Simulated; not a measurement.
## CdBr2 (model structure): convergence and level of theory in optics

How far do the settings move the optical read-outs of CdBr2 (model structure)? The structure is a model built here, which may or may not match a known phase.

Program: an electronic-structure code. Level of theory: DFT, PBE, plane-wave PAW, default files, scalar-relativistic, independent-particle optical response without local fields. Results are calculated unless marked as measured.

This is a report of a sequence of runs, with most program output left out.

**1. Set-up**

The cell holds 3 atoms: 1 Cd and 2 Br. Its edges and angles: a = 3.998 Å, b = 3.998 Å, c = 30.090 Å, α = 90.0°, β = 90.0°, γ = 60.0°. All I replaced by Br in a single layer of CdI2. Vacuum lies along c. The height across the vacuum is the one that the program set for its solve, not the one typed.

Coordinates:

```cif
data_structure
_symmetry_space_group_name_H-M 'P 1'
_symmetry_Int_Tables_number 1
_cell_length_a 3.9983
_cell_length_b 3.9983
_cell_length_c 30.0896
_cell_angle_alpha 90.000
_cell_angle_beta 90.000
_cell_angle_gamma 60.000
_cell_volume 416.58
loop_
_atom_site_label
_atom_site_type_symbol
_atom_site_fract_x
_atom_site_fract_y
_atom_site_fract_z
_atom_site_occupancy
Cd1 Cd 0.00000 0.00000 0.32274 1
Br2 Br 0.66667 0.66667 0.27048 1
Br3 Br 0.33333 0.33333 0.37499 1
```

**2. Relaxation**

Spectra hang on bond lengths, so the cell is first brought to its minimum.

This step: DFT, PBE, plane-wave PAW, default files, scalar-relativistic, relaxation.

The input, input.yaml:

```yaml
crystal:
  lattice:
    - [3.99828794, 0.0, 0.0]
    - [1.99914397, 3.46261893, 0.0]
    - [0.0, 0.0, 19.42214369]
  atoms:
    - { symbol: Cd, position: [0.0, 0.0, 0.49998679] }
    - { symbol: Br, position: [0.66666667, 0.66666667, 0.41904076] }
    - { symbol: Br, position: [0.33333333, 0.33333333, 0.58095924] }
  periodic: [true, true, false]
kpoints:
  mp_grid: { grid: [8, 8, 1] }
scf:
  occupations: { method: fermi_dirac, width: 0.05 }
hamiltonian:
  xc: pbe
  pseudopotentials: { kind: paw }
output:
  forces: true
  stress: true
relax:
  f_tol: 0.02
  max_steps: 50
  cell: {}
```

Command:

```
$ dft run input.yaml --threads 4 --pin off --max-ram 8192MiB --backend cpu --events-out ev --progress --plain --runs-dir out
```

Run time: 14 s. Hardware: 4 threads of AMD EPYC 7R13 (Zen 3), shared host; peak memory 0.78 GiB.

With the open boundary the program solves in a cell lengthened to 30.1 Å along the normal; volumes below are of that cell.

The steps of the relaxation:

```
step  energy less that of the first step (eV)  largest force component (eV/Å)  volume (Å³)
   1                                   0.0000                          0.1359       416.58
   2                                  -0.0070                          0.0934       422.27
   3                                  -0.0106                          0.0237       426.32
   4                                  -0.0112                          0.0019       429.97
  5*                                  -0.0116                          0.0019       429.97
```

Relaxation steps marked * repeat the geometry before them on a plane-wave basis chosen anew for their cell, so energy and pressure can jump there.

The run keeps the 12 symmetry operations that it works with, so distortions that break them were not tested.

```
cell as run  before  after  change
      a (Å)   3.998  4.062  +1.6 %
      b (Å)   3.998  4.062  +1.6 %
```

Final coordinates:

```xyz
3
Lattice="4.0621 0.0000 0.0000 2.0310 3.5179 0.0000 0.0000 0.0000 30.0896" Properties=species:S:1:pos:R:3
Cd    0.0000    0.0000    9.7110
Br    4.0621    2.3452    8.1445
Br    2.0310    1.1726   11.2775
```

The relaxation ends with a largest force component of 0.0019 eV/Å.

**3. Spectrum**

The spectrum is a sum over vertical transitions between filled and empty bands at the fixed density, so many empty bands are needed.

This step: DFT, PBE, plane-wave PAW, default files, scalar-relativistic, independent-particle optical response without local fields.

The input, input.yaml:

```yaml
crystal:
  lattice:
    - [4.0620647407, 0.0, 0.0]
    - [2.0310323704, 3.5178512573, 0.0]
    - [0.0, 0.0, 18.13]
  atoms:
    - { symbol: Cd, position: [0.0, 0.0, 0.5] }
    - { symbol: Br, position: [0.6666666667, 0.6666666667, 0.4135944076] }
    - { symbol: Br, position: [0.3333333333, 0.3333333333, 0.5864055924] }
kpoints:
  mp_grid: { grid: [8, 8, 1] }
scf:
  occupations: { method: fixed }
hamiltonian:
  xc: pbe
  pseudopotentials: { kind: paw }
output:
  optics:
    e_range: [0, 12]
    de: 0.05
    sigma: 0.1
    nscf_kmesh: { grid: [15, 15, 1] }
    bands: { spectra_wanted_up_to: 12 }
```

Run time: 19 s. Hardware: 4 threads; peak memory 1.2 GiB.

This step gave:

- static polarisability along x: 1.833 Å
- onset (0.5 % absorbance, or the direct gap if higher): 3.509 eV
- strongest absorbance peak: 6.313 eV
- peak absorbance: 23.61 %
- least direct gap on the mesh: 3.239 eV
- bands summed: 48
- spectra valid up to: 17.10 eV
- program's estimate of the k-sum error in Im epsilon: 0.09 %
- electrons in the f-sum: 16.05

The absorbance of the free sheet, E ∥ x or y has structure finer than the step of the table below, so its rows give means over 0.25 eV, whole bins alone (the curve runs from 0 to 12 eV). Peaks (eV: height): 5.100: 15.6, 6.300: 23.5, 8.800: 13.4, 9.950: 14.2.

Absorbance of the free sheet, E ∥ x or y against photon energy; means over each step:

photon energy (eV), absorbance of the free sheet, E ∥ x or y (%) and a bar:
```
     3.00        0.0 
     3.25        0.1 
     3.50        0.7 #
     3.75        2.8 ####
     4.00        3.1 #####
     4.25        3.4 #####
     4.50        3.4 #####
     4.75        3.8 ######
     5.00       11.4 ##################
     5.25       10.5 #################
     5.50        8.5 ##############
     5.75        7.7 ############
     6.00        8.0 #############
     6.25       18.8 ##############################
     6.50       14.1 #######################
     6.75        7.4 ############
     7.00        6.2 ##########
     7.25        5.3 ########
     7.50        5.4 #########
     7.75        8.3 #############
     8.00        9.8 ################
     8.25       10.8 #################
     8.50        9.9 ################
     8.75       12.7 ####################
     9.00       11.9 ###################
     9.25       10.0 ################
     9.50       11.1 ##################
     9.75        9.9 ################
    10.00       12.5 ####################
    10.25       10.2 ################
    10.50        8.3 #############
    10.75        6.1 ##########
    11.00        5.9 #########
    11.25        6.5 ##########
    11.50        6.4 ##########
    11.75        6.8 ###########
```

**4. Spin-orbit coupling**

Does spin-orbit coupling matter here? It needs spinor wave functions, so it costs several times more.

This step: DFT, PBE, plane-wave PAW, default files, with spin-orbit coupling, independent-particle optical response without local fields.

Changes to input.yaml since step 3:

```diff
@@ -15,3 +15,6 @@
   xc: pbe
-  pseudopotentials: { kind: paw }
+  pseudopotentials: { kind: paw_fr }
+magnetization:
+  noncollinear: true
+  spin_orbit: true
 output:
```

It took 2.2 min on 4 threads; peak memory 2.1 GiB.

This step gave:

- static polarisability along x: 1.842 Å
- onset (0.5 % absorbance, or the direct gap if higher): 3.361 eV
- strongest absorbance peak: 6.235 eV
- peak absorbance: 20.92 %
- least direct gap on the mesh: 3.086 eV
- bands summed: 96
- spectra valid up to: 17.00 eV
- program's estimate of the k-sum error in Im epsilon: 0.08 %

The absorbance of the free sheet has structure finer than the step of the table below, so its rows give means over 0.5 eV, whole bins alone (the curve runs from 0 to 12 eV). Peaks (eV: height): base run 5.10: 15.6, 6.30: 23.5, 8.80: 13.4, 9.95: 14.2; spin-orbit coupling 5.25: 11.3, 6.25: 20.8, 8.95: 12.7.

The runs together. Table of absorbance of the free sheet by photon energy; means over each step:

```
photon energy (eV)  base run (%)  spin-orbit coupling (%)
               2.5             0                        0
               3.0       0.00436                  0.00627
               3.5         0.996                     1.46
               4.0          3.17                     2.84
               4.5          3.45                     3.72
               5.0          9.71                     8.88
               5.5          8.49                     9.16
               6.0          9.66                     11.1
               6.5          14.7                     13.6
               7.0          6.17                     6.21
               7.5          5.87                     6.58
               8.0          9.88                     9.34
               8.5          10.7                     10.5
               9.0          11.8                     11.6
               9.5          10.4                     10.5
              10.0          11.4                     11.2
              10.5          8.24                     8.22
              11.0          6.05                     6.22
              11.5          6.62                     6.57
```

The static polarisability goes from 1.83 to 1.84 Å, the least direct gap goes from 3.24 to 3.09 eV, the onset goes from 3.51 to 3.36 eV and the strongest peak goes from 6.31 to 6.24 eV, at 7.1 times the base run's time.

**5. Line width, 0.03 eV**

The broadening is typed; it stands in for lifetimes and for the finite mesh, and it sets peak heights.

This step: DFT, PBE, plane-wave PAW, default files, scalar-relativistic, independent-particle optical response without local fields.

Changes to input.yaml since step 4:

```diff
@@ -15,6 +15,3 @@
   xc: pbe
-  pseudopotentials: { kind: paw_fr }
-magnetization:
-  noncollinear: true
-  spin_orbit: true
+  pseudopotentials: { kind: paw }
 output:
@@ -23,3 +20,3 @@
     de: 0.05
-    sigma: 0.1
+    sigma: 0.03
     nscf_kmesh: { grid: [15, 15, 1] }
```

Run time: 20 s. Hardware: 4 threads; peak memory 1.2 GiB; 77 s of CPU time.

This step gave:

```
static polarisability along x                         : 1.832 Å
onset (0.5 % absorbance, or the direct gap if higher) : 3.560 eV
strongest absorbance peak                             : 6.294 eV
peak absorbance                                       : 29.13 %
least direct gap on the mesh                          : 3.239 eV
bands summed                                          : 47
spectra valid up to                                   : 17.19 eV
program's estimate of the k-sum error in Im epsilon   : 0.06 %
electrons in the f-sum                                : 15.92
```

The absorbance of the free sheet has structure finer than the step of the table below, so its rows give means over 0.5 eV, whole bins alone (the curve runs from 0 to 12 eV). Peaks (eV: height): base run 5.10: 15.6, 6.30: 23.5, 8.80: 13.4, 9.95: 14.2; line width, 0.03 eV 5.05: 22.3, 6.30: 29.0, 8.75: 14.1, 9.55: 13.1, 9.95: 17.1.

The runs together. Table of absorbance of the free sheet by photon energy; means over each step:

```
photon energy (eV)  base run (%)  line width, 0.03 eV (%)
               2.5             0                        0
               3.0       0.00436                  0.00113
               3.5         0.996                    0.996
               4.0          3.17                     3.16
               4.5          3.45                     3.45
               5.0          9.71                     9.54
               5.5          8.49                     8.40
               6.0          9.66                     8.90
               6.5          14.7                     15.0
               7.0          6.17                     6.14
               7.5          5.87                     5.83
               8.0          9.88                     9.89
               8.5          10.7                     10.6
               9.0          11.8                     11.8
               9.5          10.4                     10.3
              10.0          11.4                     11.4
              10.5          8.24                     8.20
              11.0          6.05                     6.04
              11.5          6.62                     6.67
```

The static polarisability stays at 1.83 Å, the least direct gap stays at 3.24 eV, the onset goes from 3.51 to 3.56 eV and the strongest peak goes from 6.31 to 6.29 eV, at about the same cost.

**6. The ladder**

Times are for 4 threads of AMD EPYC 7R13 (Zen 3), shared host. Results by setting:

```
no.                  run  onset (0.5 % absorbance, or the direct gap if higher) (eV)  least direct gap on the mesh (eV)  static polarisability along x (Å)  strongest absorbance peak (eV)     time  memory (GiB)
  1             spectrum                                                       3.509                              3.239                              1.833                           6.313     19 s           1.2
  2  spin-orbit coupling                                                       3.361                              3.086                              1.842                           6.235  2.2 min           2.1
  3  line width, 0.03 eV                                                       3.560                              3.239                              1.832                           6.294     20 s           1.2
```

**7. What came out**

| Item | Value |
| --- | --- |
| static polarisability along x | 1.83 Å |
| onset (0.5 % absorbance, or the direct gap if higher) | 3.51 eV |
| strongest absorbance peak | 6.31 eV |
| peak absorbance | 23.6 % |

What this shows: The static polarisability changes by under 1 % in “spin-orbit coupling” and “line width, 0.03 eV”. In the base run the highest peak of the absorbance is 23.6 % of normally incident light, at 6.31 eV (E ∥ x, up to 12 eV). Across the runs of step 6 the onset (0.5 % absorbance, or the direct gap if higher) runs from 3.36 eV (spin-orbit coupling) to 3.56 eV (line width, 0.03 eV), while the wall time spans a factor of 7.1. Excitons and phonon-assisted transitions are missing, and so are local fields; PBE gaps are as a rule too small, which pulls the onset down and the polarisability up. In the base run ε includes the program's bounded estimate of what the bands above those summed add. In the base run the cell is 18.1 Å high, and the in-plane polarisability is (ε − 1) times that height over 4π; a run in another cell uses its own height.

[Logs are printed without paths, hosts, clocks, repeated set-up lines and the standing remarks that a program may print on its own settings, such as how far it seeks lower states.]

[Hosts, paths, dates, database ids (printed as entryN), source tags and the programs' standing remarks are cut or masked in the printed files.]
